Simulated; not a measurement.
# Cost against accuracy in the optics of MgVBr2O

Aim: to see which settings the spectrum of MgVBr2O depends on, and what each costs.

Method: DFT, PBE+U, plane-wave PAW, default files, scalar-relativistic, independent-particle optical response without local fields.

### 1. Set-up

The cell holds 5 atoms: 2 Br, 1 V, 1 Mg and 1 O. Cell: a = 4.344 Å, b = 3.979 Å, c = 31.111 Å, α = 90.0°, β = 90.0°, γ = 90.0°. It derives from MgVBr2O. One layer cut from layered MgVBr2O. Vacuum lies along c. The height across the vacuum is the one that the program set for its solve, not the one typed.

### 2. Relaxation

Spectra hang on bond lengths, so the cell is first brought to its minimum.

This step: DFT, PBE+U, plane-wave PAW, default files, scalar-relativistic, relaxation.

The input, input.yaml:

```yaml
crystal:
  lattice:
    - [4.34447765, 0.0, 0.0]
    - [0.00029327, 3.9789696, 0.0]
    - [0.0, 0.0, 19.65531238]
  atoms:
    - { symbol: Br, position: [0.0, 0.0, 0.40701465] }
    - { symbol: Br, position: [2.213e-05, 0.00023353, 0.59298535] }
    - { symbol: V, position: [1.107e-05, 0.50011676, 0.5], spin: 2.0 }
    - { symbol: Mg, position: [0.50001107, 0.00011676, 0.5] }
    - { symbol: O, position: [0.50001107, 0.50011676, 0.5] }
  periodic: [true, true, false]
magnetization:
  spin_polarized: true
kpoints:
  mp_grid: { grid: [6, 7, 1] }
scf:
  occupations: { method: fermi_dirac, width: 0.05 }
hamiltonian:
  xc: pbe
  pseudopotentials: { kind: paw }
  hubbard: [{ species: V, l: d, u_eff: 3.25 }]
output:
  forces: true
  stress: true
relax:
  f_tol: 0.02
  max_steps: 50
  cell: {}
```

Started as:

```sh
dft run input.yaml --threads 4 --pin off --max-ram 8192MiB --backend cpu --events-out ev --progress --plain --runs-dir out
```

Numbers of over 12 decimals in the logs are rounded to 6 here.

Log:

```text
[...]
- [4.342751, -0.000130039, 0]
    - [0.000174054, 3.972843, 0]
    - [0, 0, 31.110624]
  atoms:
    - { symbol: Br, position: [8.233614727989646e-6, 0.000111227, 0.257317] }
    - { symbol: Br, position: [1.3902385272056293e-5, 0.000122297, 0.374470] }
    - { symbol: V, position: [1.1068000000022975e-5, 0.500117, 0.315894] }
    - { symbol: Mg, position: [0.500011, 0.000116762, 0.315894] }
    - { symbol: O, position: [0.500011, 0.500117, 0.315894] }
[key lines of the parts left out:]
SCF converged after 7 iterations
Magnetization: 3.0000 μB (23.0000 up, 20.0000 down)
Free energy (F): -10973.286500 eV
Fermi energy:    -3.801085 eV
P = ½ c Tr σ = -0.0162 N/m
```

Elapsed: 61 s, on 4 threads of Arm Neoverse V2, shared host; peak memory 1.4 GiB.

With the open boundary the program solves in a cell lengthened to 31.1 Å along the normal; volumes below are of that cell.

Step by step:

| step | energy less that of the first step (eV) | largest force component (eV/Å) | volume (Å³) |
| --- | --- | --- | --- |
| 1 | 0.0000 | 0.0451 | 537.80 |
| 2 | -0.0003 | 0.0361 | 537.33 |
| 3 | -0.0006 | 0.0007 | 536.75 |
| 4* | -0.0005 | 0.0008 | 536.75 |
| 4* | -0.0005 | 0.0008 | 536.75 |

Relaxation steps marked * repeat the geometry before them on a plane-wave basis chosen anew for their cell, so energy and pressure can jump there.

The run keeps the 2 symmetry operations that it works with, so distortions that break them were not tested.

| cell as run | before | after | change |
| --- | --- | --- | --- |
| a (Å) | 4.344 | 4.343 | -0.0 % |
| b (Å) | 3.979 | 3.973 | -0.2 % |

The relaxed structure:

```xyz
5
Lattice="4.3428 -0.0001 0.0000 0.0002 3.9728 0.0000 0.0000 0.0000 31.1106" Properties=species:S:1:pos:R:3
Br    0.0000    0.0004    8.0053
Br    0.0001    0.0005   11.6500
V     0.0001    1.9869    9.8277
Mg    2.1714    0.0004    9.8277
O     2.1715    1.9868    9.8277
```

### 3. Spectrum

The spectrum is a sum over vertical transitions between filled and empty bands at the fixed density, so many empty bands are needed.

This step: DFT, PBE+U, plane-wave PAW, default files, scalar-relativistic, independent-particle optical response without local fields.

input.yaml, the sections that differ from step 2:

```yaml
crystal:
  lattice:
    - [4.3427508722, -0.0001300395, 0.0]
    - [0.0001740544, 3.9728429759, 0.0]
    - [0.0, 0.0, 18.64]
  atoms:
    - { symbol: Br, position: [8.2336e-06, 0.0001112266, 0.4022344921] }
    - { symbol: Br, position: [1.39024e-05, 0.0001222974, 0.5977655079] }
    - { symbol: V, position: [1.1068e-05, 0.500116762, 0.5], spin: 2.0 }
    - { symbol: Mg, position: [0.500011068, 0.000116762, 0.5] }
    - { symbol: O, position: [0.500011068, 0.500116762, 0.5] }
scf:
  occupations: { method: gaussian, width: 0.02 }
output:
  optics:
    e_range: [0, 15]
    de: 0.05
    sigma: 0.1
    nscf_kmesh: { grid: [10, 10, 1] }
    bands: { spectra_wanted_up_to: 15 }
# magnetization, kpoints, hamiltonian: as in step 2
# relax: removed
```

Log:

```text
[...]
Crystal: 5 atoms, lattice volume = 321.597 Å³
Basis set: ecut = 420 eV, 6277 PW (Γ)
Bands: 28, of which v1, the nominal top of the filled ones, is band 22 counted from 1 (21 counted from 0)
[...]
k-points: 22 of 42
[...]
SCF 1 converged in 17 iterations: F = -10973.287095 eV  dr2 = 1.64e-12
[...]
SCF converged after 17 iterations
Magnetization: 3.0000 μB (23.0000 up, 20.0000 down)
[...]
Free energy (F): -10973.287095 eV
[...]
Fermi energy:    -0.198074 eV
[...]
(head of the table of spectra)
# eps_inf(xx yy zz) = 1.962897 2.006219 1.952757
# eps_inf_bands = all
# eps_inf_summed_bands(xx yy zz) = 1.941433 1.984965 1.929820
# eps_inf_completed(xx yy zz) = 1.962897 2.006219 1.952757
# k_sum = mesh_cells
# eps2_relative_error = 0.0008
# eps_inf_relative_error = 0.0042
# f_sum_n_eff(xx yy zz) = 24.743715 24.847511 24.216588 of n_electrons = 43.000000
# f_sum_n_eff_momentum_only(xx yy zz) = 21.750118 21.786165 21.191434
# n_bands = 91
# n_bands_set_by = photon_energy
# valid_up_to_ev = 21.008597
# evaluated_top_ev = 99.300000
# all_electron_strengths = true
# band_completion = completed
# lanczos_steps = 8
# wanted_up_to_ev = 15.000000
# change_inside_cells = 0.0009 (estimated)
```

It took 2.8 min on 4 threads; peak memory 3.2 GiB.

This step gave:

```
magnetization                                         : 3.000 μB
absolute magnetization                                : 3.143 μB
site moments                                          : -0.01014, -0.01014, 2.254, 0.002113, 0.03341 μB
static polarisability along x                         : 1.428 Å
onset (0.5 % absorbance, or the direct gap if higher) : 4.245 eV
strongest absorbance peak                             : 7.892 eV
peak absorbance                                       : 15.25 %
least direct gap on the mesh                          : 2.514 eV
bands summed                                          : 91
spectra valid up to                                   : 21.01 eV
program's estimate of the k-sum error in Im epsilon   : 0.08 %
electrons in the f-sum                                : 24.74
```

The absorbance of the free sheet has structure finer than the step of the table below, so its rows give means over 0.5 eV, whole bins alone (the curve runs from 0 to 15 eV). Peaks (eV: height): E ∥ x 6.20: 11.7, 7.90: 15.2, 9.10: 11.8, 10.65: 15.0, 12.10: 11.3; E ∥ y 5.65: 9.85, 6.95: 14.8, 7.95: 15.5, 9.55: 12.4, 11.05: 12.8.

Table of absorbance of the free sheet by photon energy; means over each step:

| photon energy (eV) | E ∥ x (%) | E ∥ y (%) |
| --- | --- | --- |
| 2.0 | 0 | 0 |
| 2.5 | 0.0109 | 0.00939 |
| 3.0 | 0.00579 | 0.0573 |
| 3.5 | 8.7e-4 | 0.0896 |
| 4.0 | 0.125 | 0.382 |
| 4.5 | 0.704 | 1.69 |
| 5.0 | 2.82 | 1.82 |
| 5.5 | 4.40 | 6.12 |
| 6.0 | 8.73 | 7.31 |
| 6.5 | 8.94 | 8.25 |
| 7.0 | 6.70 | 12.5 |
| 7.5 | 8.47 | 9.87 |
| 8.0 | 12.8 | 12.7 |
| 8.5 | 11.2 | 9.18 |
| 9.0 | 10.2 | 9.62 |
| 9.5 | 10.2 | 11.5 |
| 10.0 | 11.1 | 9.25 |
| 10.5 | 14.5 | 11.2 |
| 11.0 | 10.3 | 11.9 |
| 11.5 | 9.69 | 11.4 |
| 12.0 | 10.2 | 10.3 |
| 12.5 | 9.68 | 8.57 |
| 13.0 | 9.55 | 8.81 |
| 13.5 | 8.56 | 7.28 |
| 14.0 | 6.55 | 5.10 |
| 14.5 | 4.90 | 4.52 |

### 4. Open boundary along the normal

Images of the sheet along the normal can still act on each other, so their distance or their coupling is changed.

Edit input.yaml of step 3 so:

```diff
@@ -11,2 +11,3 @@
     - { symbol: O, position: [0.500011068, 0.500116762, 0.5] }
+  periodic: [true, true, false]
 magnetization:
```

Log:

```text
[...]
Crystal: 5 atoms, lattice volume = 536.387 Å³
Basis set: ecut = 420 eV, 10501 PW (Γ)
Bands: 28, of which v1, the nominal top of the filled ones, is band 22 counted from 1 (21 counted from 0)
[...]
k-points: 22 of 42
[...]
SCF 1 converged in 16 iterations: F = -10973.286889 eV  dr2 = 1.09e-12
[...]
SCF converged after 16 iterations
Magnetization: 3.0000 μB (23.0000 up, 20.0000 down)
[...]
Free energy (F): -10973.286889 eV
[...]
Fermi energy:    -3.786739 eV
[...]
(head of the table of spectra)
# eps_inf(xx yy zz) = 1.577439 1.603346 1.571278
# eps_inf_bands = all
# eps_inf_summed_bands(xx yy zz) = 1.564970 1.590990 1.557945
# eps_inf_completed(xx yy zz) = 1.577439 1.603346 1.571278
# k_sum = mesh_cells
# eps2_relative_error = 0.0008
# eps_inf_relative_error = 0.0045
# f_sum_n_eff(xx yy zz) = 24.886811 24.984669 24.351624 of n_electrons = 43.000000
# f_sum_n_eff_momentum_only(xx yy zz) = 21.869121 21.893200 21.302104
# n_bands = 118
# n_bands_set_by = photon_energy
# valid_up_to_ev = 21.491810
# evaluated_top_ev = 99.850000
# all_electron_strengths = true
# band_completion = completed
# lanczos_steps = 7
# wanted_up_to_ev = 15.000000
# change_inside_cells = 0.0004 (estimated)
```

The job ended after 5.6 min (4 threads; peak memory 5.2 GiB).

Read-outs, printed or worked out from the files:

* absolute magnetization: 3.144 μB
* static polarisability along x: 1.429 Å
* strongest absorbance peak: 10.32 eV
* peak absorbance: 15.26 %
* least direct gap on the mesh: 2.513 eV
* bands summed: 118
* spectra valid up to: 21.49 eV
* electrons in the f-sum: 24.89

The absorbance of the free sheet, E ∥ x has structure finer than the step of the table below, so its rows give means over 0.5 eV, whole bins alone (the curve runs from 0 to 15 eV). Peaks (eV: height): base run 6.20: 11.7, 7.90: 15.2, 9.10: 11.8, 10.65: 15.0, 12.10: 11.3; open boundary along the normal 6.20: 11.7, 7.90: 15.1, 9.10: 11.6, 10.30: 15.2.

The runs together, line E ∥ x. Table of absorbance of the free sheet, E ∥ x by photon energy; means over each step:

| photon energy (eV) | base run (%) | open boundary along the normal (%) |
| --- | --- | --- |
| 2.0 | 0 | 0 |
| 2.5 | 0.0109 | 0.0109 |
| 3.0 | 0.00579 | 0.00578 |
| 3.5 | 8.7e-4 | 8.7e-4 |
| 4.0 | 0.125 | 0.125 |
| 4.5 | 0.704 | 0.704 |
| 5.0 | 2.82 | 2.82 |
| 5.5 | 4.40 | 4.39 |
| 6.0 | 8.73 | 8.75 |
| 6.5 | 8.94 | 8.90 |
| 7.0 | 6.70 | 6.68 |
| 7.5 | 8.47 | 8.47 |
| 8.0 | 12.8 | 12.9 |
| 8.5 | 11.2 | 11.3 |
| 9.0 | 10.2 | 9.86 |
| 9.5 | 10.2 | 10.4 |
| 10.0 | 11.1 | 11.4 |
| 10.5 | 14.5 | 14.3 |
| 11.0 | 10.3 | 10.0 |
| 11.5 | 9.69 | 9.95 |
| 12.0 | 10.2 | 10.1 |
| 12.5 | 9.68 | 9.64 |
| 13.0 | 9.55 | 10.2 |
| 13.5 | 8.56 | 8.01 |
| 14.0 | 6.55 | 6.35 |
| 14.5 | 4.90 | 5.37 |

The static polarisability stays at 1.43 Å, the least direct gap stays at 2.51 eV, the onset stays at 4.24 eV and the strongest peak, at 7.89 eV before, now lies at 10.3 eV (another peak of like height takes the lead), at 2.0 times the base run's time.

### 5. Uniaxial strain, x -4.0 %

How does the response follow a deformation of the cell?

input.yaml, the sections that differ from step 4:

```yaml
crystal:
  lattice:
    - [4.1690408373, -0.0001300395, 0.0]
    - [0.0001670922, 3.9728429759, 0.0]
    - [0.0, 0.0, 18.64]
  atoms:
    - { symbol: Br, position: [8.2336e-06, 0.0001112266, 0.4022344921] }
    - { symbol: Br, position: [1.39024e-05, 0.0001222974, 0.5977655079] }
    - { symbol: V, position: [1.1068e-05, 0.500116762, 0.5], spin: 2.0 }
    - { symbol: Mg, position: [0.500011068, 0.000116762, 0.5] }
    - { symbol: O, position: [0.500011068, 0.500116762, 0.5] }
kpoints:
  mp_grid: { grid: [7, 7, 1] }
# magnetization, scf, hamiltonian, output: as in step 4
```

Log:

```text
[...]
Crystal: 5 atoms, lattice volume = 308.733 Å³
Basis set: ecut = 420 eV, 6023 PW (Γ)
Bands: 28, of which v1, the nominal top of the filled ones, is band 22 counted from 1 (21 counted from 0)
[...]
k-points: 25 of 49
[...]
SCF 1 converged in 17 iterations: F = -10973.216245 eV  dr2 = 9.57e-12
[...]
SCF converged after 17 iterations
Magnetization: 3.0000 μB (23.0000 up, 20.0000 down)
[...]
Free energy (F): -10973.216245 eV
[...]
Fermi energy:    0.177532 eV
[...]
(head of the table of spectra)
# eps_inf(xx yy zz) = 1.971076 2.025200 1.974577
# eps_inf_bands = all
# eps_inf_summed_bands(xx yy zz) = 1.948836 2.003648 1.951141
# eps_inf_completed(xx yy zz) = 1.971076 2.025200 1.974577
# k_sum = mesh_cells
# eps2_relative_error = 0.0008
# eps_inf_relative_error = 0.0042
# f_sum_n_eff(xx yy zz) = 24.814439 24.920512 24.273822 of n_electrons = 43.000000
# f_sum_n_eff_momentum_only(xx yy zz) = 21.769534 21.830078 21.233194
# n_bands = 90
# n_bands_set_by = photon_energy
# valid_up_to_ev = 21.126122
# evaluated_top_ev = 99.450000
# all_electron_strengths = true
# band_completion = completed
# lanczos_steps = 8
# wanted_up_to_ev = 15.000000
# change_inside_cells = 0.0008 (estimated)
```

Wall time 2.8 min (4 threads); peak memory 3.1 GiB; 9.2 min of CPU time.

Read-outs, printed or worked out from the files:

* absolute magnetization: 3.130 μB
* site moments: -0.008554, -0.008554, 2.169, 0.002848, 0.05094 μB
* static polarisability along x: 1.440 Å
* onset (0.5 % absorbance, or the direct gap if higher): 4.730 eV
* strongest absorbance peak: 10.61 eV
* peak absorbance: 16.94 %
* least direct gap on the mesh: 2.251 eV
* bands summed: 90
* spectra valid up to: 21.13 eV
* electrons in the f-sum: 24.81

The atoms keep their fractional positions in the strained cell; they aren't relaxed.

The absorbance of the free sheet, E ∥ x has structure finer than the step of the table below, so its rows give means over 0.5 eV, whole bins alone (the curve runs from 0 to 15 eV). Peaks (eV: height): base run 6.20: 11.7, 7.90: 15.2, 9.10: 11.8, 10.65: 15.0, 12.10: 11.3; uniaxial strain, x -4.0 % 6.35: 11.3, 7.95: 15.0, 8.75: 13.0, 10.60: 16.9, 11.75: 12.0.

The runs together, line E ∥ x. The absorbance of the free sheet, E ∥ x by photon energy; means over each step:

| photon energy (eV) | base run (%) | uniaxial strain, x -4.0 % (%) |
| --- | --- | --- |
| 1.5 | 0 | 0 |
| 2.0 | 0 | 0.00175 |
| 2.5 | 0.0109 | 0.0141 |
| 3.0 | 0.00579 | 0.00190 |
| 3.5 | 8.7e-4 | 0.00180 |
| 4.0 | 0.125 | 0.0292 |
| 4.5 | 0.704 | 0.229 |
| 5.0 | 2.82 | 1.41 |
| 5.5 | 4.40 | 4.47 |
| 6.0 | 8.73 | 7.04 |
| 6.5 | 8.94 | 10.2 |
| 7.0 | 6.70 | 7.90 |
| 7.5 | 8.47 | 7.88 |
| 8.0 | 12.8 | 13.0 |
| 8.5 | 11.2 | 11.1 |
| 9.0 | 10.2 | 11.8 |
| 9.5 | 10.2 | 11.2 |
| 10.0 | 11.1 | 12.1 |
| 10.5 | 14.5 | 14.8 |
| 11.0 | 10.3 | 12.1 |
| 11.5 | 9.69 | 10.2 |
| 12.0 | 10.2 | 10.9 |
| 12.5 | 9.68 | 9.95 |
| 13.0 | 9.55 | 9.92 |
| 13.5 | 8.56 | 9.26 |
| 14.0 | 6.55 | 7.23 |
| 14.5 | 4.90 | 5.60 |

The static polarisability goes from 1.43 to 1.44 Å, the least direct gap goes from 2.51 to 2.25 eV, the onset goes from 4.24 to 4.73 eV and the strongest peak, at 7.89 eV before, now lies at 10.6 eV (another peak of like height takes the lead), at about the same cost.

### 6. Runs side by side

Times are for 4 threads of Arm Neoverse V2, shared host. The runs compared:

| no. | run | strongest absorbance peak (eV) | onset (0.5 % absorbance, or the direct gap if higher) (eV) | least direct gap on the mesh (eV) | static polarisability along x (Å) | time | memory (GiB) |
| --- | --- | --- | --- | --- | --- | --- | --- |
| 1 | spectrum | 7.892 | 4.245 | 2.514 | 1.428 | 2.8 min | 3.2 |
| 2 | open boundary along the normal | 10.32 | 4.245 | 2.513 | 1.429 | 5.6 min | 5.2 |
| 3 | uniaxial strain, x -4.0 % | 10.61 | 4.730 | 2.251 | 1.440 | 2.8 min | 3.1 |

### 7. Summary of results

```
static polarisability along x                         : 1.43 Å
onset (0.5 % absorbance, or the direct gap if higher) : 4.24 eV
strongest absorbance peak                             : 7.89 eV
peak absorbance                                       : 15.3 %
```

What this shows: The static polarisability changes by under 1 % in “uniaxial strain, x -4.0 %” and “open boundary along the normal”. The absorbance passes 0.5 % only at 4.24 eV, 1.73 eV above the least direct gap: the lowest transitions are weak or forbidden for this polarisation, or few states take part. Excitons and phonon-assisted transitions are missing, and so are local fields. In the base run ε includes the program's bounded estimate of what the bands above those summed add. The magnetic state comes from one start and need not be the lowest. In the base run the cell is 18.6 Å high, and the in-plane polarisability is (ε − 1) times that height over 4π; a run in another cell uses its own height.

[Logs are printed without paths, hosts, clocks, repeated set-up lines and the standing remarks that a program may print on its own settings, such as how far it seeks lower states.]

[Hosts, paths, dates, database ids (printed as entryN), source tags and the programs' standing remarks are cut or masked in the printed files.]
